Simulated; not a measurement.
# C (Fd-3m): N_C, q = 0, part 2 of 2

One charge state (0) of a substitutional impurity in C (Fd-3m), run in a cell of 250 host atoms with 1 C taken out and 1 N put in.

Plane-wave PAW DFT, PBEsol and HSE06; relaxation and single points of a defect supercell.

So far. Step 3 (Single point): The largest moments in the atoms' spheres: C135 0.26, N126 0.13, C95 0.01, C143 0.01, C145 0.01, C136 -0.01 μB.

### Step 4. Levels and charges at this geometry

Level of this step: plane-wave PAW DFT, PBEsol; single point of a supercell; PAW set soft_1.

This run also reports how far each state near the gap is spread, and the spin density at the nuclei.

The sampling is now one point at (¼, ¼, ¼).

The input, q0_M1.quarter/input.yaml:

```yaml
crystal:
  checkpoint: "../q0_M1.relax.run"
  host: checkpoint
basis:
  ecutwfc: 420
  xc_grid: 2
hamiltonian:
  xc: pbesol
  pseudopotentials: { kind: paw, paw: { folder: soft_1 }, xc_functional: pbe }
kpoints:
  mp_grid: { grid: [1, 1, 1], shift: [0.25, 0.25, 0.25] }
magnetization:
  spin_polarized: true
  initial_magnetization: 1
  spin_locking: { lock_magnetization: hard }
scf:
  occupations: { method: fixed }
  max_iter: 60
output:
  forces: true
  charged_corrections:
    epsilon: 5.87
    static_epsilon: 5.87
    defect_position: [0.45, 0.45, 0.45]
  eigenvalues: true
  eigenstates: { localisation: true }
  efg: {}
checkpoint:
  read: "../q0_M1.relax.run"
  write: "../q0_M1.quarter.run"
  compress: false
  write_wavefunctions: false
  write_every: 100000
```

Command:

```bash
dft run input.yaml --threads 32 --pin off --max-ram 84787MiB --backend cuda --events-out ev --progress --plain --runs-dir out --max-vram 78GiB
```

Numbers of over 12 decimals in the logs are rounded to 6 here.

The program printed:

```text
[...]
GPU FFT provider: cuFFT
GPU libraries: cuBLAS 13.8.1, cuFFT 12.4.0, cuSOLVER 12.3.2
[...]
Crystal: 250 atoms, lattice volume = 1402.539 Å³
Basis set: ecut = 420 eV, 27317 PW (Γ), exchange–correlation on 180×180×180 points (8 copies of the dense FFT grid, shifted against one another)
Bands: 751, of which v1, the nominal top of the filled ones, is band 501 counted from 1 (500 counted from 0)
Symmetry: 2 space group operations
[...]
k-points: 1
[...]
GPU buffer pool allocated for 729000 grid points (all kernels)
[...]
SCF iter   1: F=—  HF=-61793.230015 eV  |Δ(HF+E_count)|=         —  Δρ=6.67e-7 (↑6.61e-7 ↓6.67e-7)  dr2=1.03e-8  dr2_m=2.72e-9  M=1.000 μB ∫|m|=1.122 μB  Hψ=9090
[...]
SCF converged after 3 iterations
Magnetization: 1.0000 μB (501.0000 up, 500.0000 down)
Absolute magnetization: 1.1236 μB (∫|ρ↑−ρ↓|, with the PAW one-centre terms)
[...]
Per-site moments (μB) at R_I (Å): [(7.197873272798956e-5, 0.634585), (5.4374580250148716e-5, 0.634591), (0.000150188, 0.634219), [... 6 left out ...]
Free energy (F): -61793.229748 eV
[...]
Internal energy: -61793.229748 eV  (E = F + TS)
E sigma→0 (E₀):  -61793.229748 eV
Fermi energy:    15.981690 (↑ 15.981690, ↓ 13.429331) eV
[...]
--- Forces (eV/Å), atoms counted from 1 ---
  atom   1  C      0.00010252    -0.00021156     0.00010252
  atom   2  C     -0.00040751     0.00042745    -0.00040751
  [... 4 atoms left out ...]
  [... 244 more lines of this table ...]
  max |Σ_I F_I| component: 4.02e-6 eV/Å
--- PAW observables at the nuclei: V_zz in 10²¹ V/m², potentials from the cell's mean, atoms counted from 1 ---
  [...]
--- Band table (eV) ---
[...]
```

The job ended after 7.9 s (1 × NVIDIA GB200 with 32 threads of Arm Neoverse V2, shared host; peak memory 2 GiB; 1.8 min of CPU time).

From eigenstates.tsv, first k-point; energies on the run's zero. The participation number counts the atoms that a state is spread over, of 250; bands count from 0.

```
spin  band  energy (eV)  occupation  participation  largest share on  share
down   494       12.500        1.00          186.0              N126   0.02
down   495       12.614        1.00          243.5              C249   0.01
down   496       12.689        1.00          155.1              N126   0.05
down   497       13.028        1.00          247.0              N126   0.01
down   498       13.371        1.00          247.0               C96   0.00
down   499       13.429        1.00          216.0              N126   0.03
down   500       16.870        0.00            7.4              C135   0.33
down   501       17.726        0.00          216.8              N126   0.01
down   502       17.742        0.00          239.7               C76   0.01
down   503       17.760        0.00          235.5              C125   0.01
down   504       17.833        0.00          242.1              C167   0.01
  up   495       12.610        1.00          243.3              C249   0.01
  up   496       12.654        1.00          215.6              N126   0.02
  up   497       13.022        1.00          246.9               C94   0.00
  up   498       13.367        1.00          246.8               C96   0.00
  up   499       13.410        1.00          236.0              N126   0.02
  up   500       15.982        1.00            5.1              C135   0.39
  up   501       17.705        0.00          205.6              N126   0.02
  up   502       17.739        0.00          239.8               C76   0.01
  up   503       17.753        0.00          237.1              C125   0.01
  up   504       17.828        0.00          241.6              C167   0.01
  up   505       17.851        0.00          245.4               C75   0.00
```

Under PBEsol at one point at (¼, ¼, ¼), the highest filled state is spin up, spread over 5 of 250 atoms, and the lowest empty one, 0.89 eV above it, is spin down, spread over 7 of 250 atoms.

The largest moments in the atoms' spheres: C135 0.27, N126 0.14, C143 0.01, C95 0.01, C145 0.01, C86 -0.01 μB.

Isotropic hyperfine couplings from the contact spin densities (Fermi contact term with core polarisation, no dipolar part), the largest:

```
atom  isotope  distance from the centre (Å)  contact spin density (e/Å³)  A (MHz)
C135      13C                          1.78                        0.929    154.7
N126      14N                          0.22                         1.83     87.4
 C95      13C                          3.91                        0.205     34.1
C143      13C                          3.91                        0.205     34.1
C145      13C                          3.91                        0.171     28.5
 C86      13C                          2.54                       -0.102    -17.0
C134      13C                          2.54                       -0.102    -17.0
C136      13C                          2.54                      -0.0969    -16.1
 C46      13C                          5.04                       0.0961     16.0
C142      13C                          5.04                       0.0961     16.0
```

### Step 5. Single point

Defect states can disperse in a cell of this size, so the energy is taken again at a 2×2×2 shifted mesh, on the relaxed structure.

The sampling is now a 2×2×2 shifted mesh.

q0_M1.mesh/input.yaml, as its differences from q0_M1.quarter/input.yaml of step 4:

```diff
@@ -10,3 +10,3 @@
 kpoints:
-  mp_grid: { grid: [1, 1, 1], shift: [0.25, 0.25, 0.25] }
+  mp_grid: { grid: [2, 2, 2], shift: [0.5, 0.5, 0.5] }
 magnetization:
@@ -25,7 +25,5 @@
   eigenvalues: true
-  eigenstates: { localisation: true }
-  efg: {}
 checkpoint:
   read: "../q0_M1.relax.run"
-  write: "../q0_M1.quarter.run"
+  write: "../q0_M1.mesh.run"
   compress: false
```

The program printed:

```text
[...]
GPU FFT provider: cuFFT
GPU libraries: cuBLAS 13.8.1, cuFFT 12.4.0, cuSOLVER 12.3.2
[...]
Crystal: 250 atoms, lattice volume = 1402.539 Å³
Basis set: ecut = 420 eV, 27317 PW (Γ), exchange–correlation on 180×180×180 points (8 copies of the dense FFT grid, shifted against one another)
Bands: 751, of which v1, the nominal top of the filled ones, is band 501 counted from 1 (500 counted from 0)
Symmetry: 2 space group operations
[...]
k-points: 3 of 8 (time reversal used)
[...]
GPU buffer pool allocated for 729000 grid points (all kernels)
[...]
SCF iter   6: F=-61795.348821 eV  HF=-61795.348821 eV  |Δ(HF+E_count)|=   2.08e-7  Δρ=5.10e-7 (↑4.78e-7 ↓5.10e-7)  dr2=7.35e-9  dr2_m=2.68e-10  M=1.000 μB ∫|m|=1.119 μB  Hψ=27944
SCF 1 converged in 6 iterations: F = -61795.348821 eV  dr2 = 7.35e-9
[...]
SCF converged after 6 iterations
[...]
Magnetization: 1.0000 μB (501.0000 up, 500.0000 down)
Absolute magnetization: 1.1204 μB (∫|ρ↑−ρ↓|, with the PAW one-centre terms)
[...]
Per-site moments (μB) at R_I (Å): [(6.014023119495848e-5, 0.634585), (3.719501178247396e-5, 0.634591), (0.000121275, 0.634219), [... 6 left out ...]
Free energy (F): -61795.348821 eV
[...]
Internal energy: -61795.348821 eV  (E = F + TS)
E sigma→0 (E₀):  -61795.348821 eV
Fermi energy:    16.129913 (↑ 16.129913, ↓ 13.425938) eV
[...]
--- Forces (eV/Å), atoms counted from 1 ---
  atom   1  C      0.01131929     0.01249397     0.01131929
  atom   2  C     -0.01179219    -0.01042639    -0.01179219
  [... 4 atoms left out ...]
  [... 244 more lines of this table ...]
  max |Σ_I F_I| component: 7.27e-6 eV/Å
--- Band table (eV; the first three rows and the last of 6) ---
[...]
```

Elapsed: 6.3 s, on 1 × NVIDIA GB200 with 32 threads; peak memory 1.9 GiB; 27 s of CPU time.

Under PBEsol at a 2×2×2 shifted mesh the largest force component on this structure is 0.09 eV/Å. Filled and empty levels lie 0.77 eV apart.

The largest moments in the atoms' spheres: C135 0.27, N126 0.14, C143 0.01, C95 0.01, C145 0.01, C136 -0.01 μB.

### Step 6. Single point on the relaxed structure, HSE06

Exact exchange opens the gap and lessens the self-interaction that spreads bound carriers; this run is a single point, since a relaxation would cost many times more. This run also reports how far each state near the gap is spread, and the spin density at the nuclei.

The sampling is now the zone centre alone.

The input, q0_M1.hyb/input.yaml:

```yaml
crystal:
  checkpoint: "../q0_M1.relax.run"
  host: checkpoint
basis:
  ecutwfc: 420
  xc_grid: 2
hamiltonian:
  xc: hse06
  pseudopotentials: { kind: paw, paw: { folder: soft_1 } }
kpoints:
  mp_grid: { grid: [1, 1, 1] }
magnetization:
  spin_polarized: true
  initial_magnetization: 1
  spin_locking: { lock_magnetization: hard }
scf:
  occupations: { method: fixed }
  max_iter: 60
output:
  forces: true
  charged_corrections:
    epsilon: 5.87
    static_epsilon: 5.87
    defect_position: [0.45, 0.45, 0.45]
  eigenvalues: true
  eigenstates: { localisation: true }
  efg: {}
checkpoint:
  read: "../q0_M1.relax.run"
  write: "../q0_M1.hyb.run"
  compress: false
  write_wavefunctions: false
  write_every: 100000
```

The program printed:

```text
[...]
Warning: checkpoint.read: hamiltonian.xc differs: saved pbesol, current hse06; the SCF iterates under this deck's functional from the saved state
[...]
davidson cushion auto → on  (no smearing: the cushion is to keep the highest requested band from converging to the state above it; pin scf.eigensolver.cushion to override)
[...]
Crystal: 250 atoms, lattice volume = 1402.539 Å³
Basis set: ecut = 420 eV, 27317 PW (Γ), exchange–correlation on 180×180×180 points (8 copies of the dense FFT grid, shifted against one another)
Bands: 751, of which v1, the nominal top of the filled ones, is band 501 counted from 1 (500 counted from 0)
Symmetry: 2 space group operations
[...]
k-points: 1
[...]
hybrid SCF converged: 2 outer / 14 inner (+6 warm-up), last move |dexx| = 3.84e-6 eV, tail = 6.71e-9 eV
Magnetization: 1.0000 μB (501.0000 up, 500.0000 down)
Absolute magnetization: 1.2002 μB (∫|ρ↑−ρ↓|, with the PAW one-centre terms)
[...]
Per-site moments (μB) at R_I (Å): [(5.089566435157786e-5, 0.634585), (1.1042056929501568e-5, 0.634591), (9.301789550639723e-5, 0.634219), [... 6 left out ...]
Free energy (F): -62845.749837 eV
Frozen-core exchange: fock
[...]
Internal energy: -62845.749837 eV  (E = F + TS)
E sigma→0 (E₀):  -62845.749837 eV
Fermi energy:    15.284471 (↑ 15.284471, ↓ 12.967225) eV
[...]
--- Forces (eV/Å), atoms counted from 1 ---
  atom   1  C      0.01259960     0.01328736     0.01259960
  atom   2  C     -0.01291785    -0.01176459    -0.01291785
  [... 4 atoms left out ...]
  [... 244 more lines of this table ...]
  max |Σ_I F_I| component: 6.01e-6 eV/Å
[...]
--- Band table (eV) ---
[...]
```

Elapsed: 39 s, on 1 × NVIDIA GB200 with 32 threads; peak memory 3.7 GiB; 4 min of CPU time.

Under HSE06 at the zone centre alone the largest force component on this structure is 0.25 eV/Å, so it isn't at rest in these settings.

Under HSE06 at the zone centre alone, the highest filled state is spin up, spread over 5 of 250 atoms, and the lowest empty one, 2.38 eV above it, is spin down, spread over 12 of 250 atoms.

The largest moments in the atoms' spheres: C135 0.30, N126 0.14, C95 0.01, C143 0.01, C145 0.01, C134 -0.01 μB.

Contact couplings A = (2/3) μ0 ge μB gN μN ρs / (2S h), for each element's most abundant magnetic isotope:

```
atom  isotope  distance from the centre (Å)  contact spin density (e/Å³)  A (MHz)
C135      13C                          1.78                         1.28    212.8
N126      14N                          0.22                         1.98     94.7
 C95      13C                          3.91                        0.219     36.5
C143      13C                          3.91                        0.219     36.5
C145      13C                          3.91                        0.216     35.9
```

From the caveats of place-levels on the HSE06 run of this state at the zone centre alone, each cut to its opening words:

- charge 0 (1 μB): its only k-point is the zone centre, where a defect's energies can be off by tenths of an eV or more
- charge 0 (1 μB): flagged: stability check not made

### Step 7. What came out

| Property | Result |
| --- | --- |
| charge | 0 |
| total moment | 1.00 μB, locked in the input |
| energy gained in the first finished relaxation of this state as set up | 10.05 eV, from the randomly displaced start |
| largest displacement from the ideal sites (PBEsol) | 0.24 Å |
| neighbours of N126 (PBEsol) | C 1.47, C 1.47, C 1.47, C 2.00, C 2.37, C 2.37, C 2.37 Å |
| move of N126 off its site | 0.22 Å |
| largest moment in an atom's sphere (PBEsol, zone centre alone) | 0.26 μB on C135, 1.8 Å from the centre |
| highest filled state at the first k-point (PBEsol, one point at (¼, ¼, ¼)) | spin up, spread over 5 of 250 atoms |
| lowest empty state at the first k-point (PBEsol, one point at (¼, ¼, ¼)) | 0.89 eV above it, spin down, spread over 7 of 250 atoms |
| largest moment in an atom's sphere (PBEsol, one point at (¼, ¼, ¼)) | 0.27 μB on C135, 1.8 Å from the centre |
| largest contact hyperfine coupling (PBEsol, one point at (¼, ¼, ¼)) | 155 MHz (13C, C135) |
| largest moment in an atom's sphere (PBEsol, 2×2×2 shifted mesh) | 0.27 μB on C135, 1.8 Å from the centre |
| highest filled state at the first k-point (HSE06, zone centre alone) | spin up, spread over 5 of 250 atoms |
| lowest empty state at the first k-point (HSE06, zone centre alone) | 2.38 eV above it, spin down, spread over 12 of 250 atoms |
| largest moment in an atom's sphere (HSE06, zone centre alone) | 0.30 μB on C135, 1.8 Å from the centre |

In words: At charge 0 the cell relaxes by 10.05 eV from its start (a figure that depends in part on that start) in its first finished relaxation; after the last one (PBEsol) atoms stand up to 0.24 Å from the ideal sites; at the first k-point (PBEsol, one point at (¼, ¼, ¼)) the highest filled state is spread over 5 of 250 atoms and the lowest empty one lies 0.89 eV above it. place-levels (HSE06) holds charge 0 at 1 μB, and puts (+1/0) at 3.38 eV above the valence top, with a gap of 5.33 eV. The energy fell by 10.045 eV from the randomly displaced start; against the sites as typed, C135 ends farthest off, by 0.24 Å. Limits (PBEsol results): one k-point off the zone centre stands for the whole zone; PBEsol makes the gap too small and tends to spread out bound carriers.

[Logs are printed without paths, hosts, clocks, repeated set-up lines and the standing remarks that a program may print on its own settings, such as how far it seeks lower states.]

[Hosts, paths, dates, database ids (printed as entryN), source tags and the programs' standing remarks are cut or masked in the printed files.]

[A defect's name tells the site on which it was built; relaxed atoms can leave that site.]

[For some hosts the program warned that the k-mesh of the response run may be too coarse for force constants and the static dielectric constant; such warnings are not shown here.]
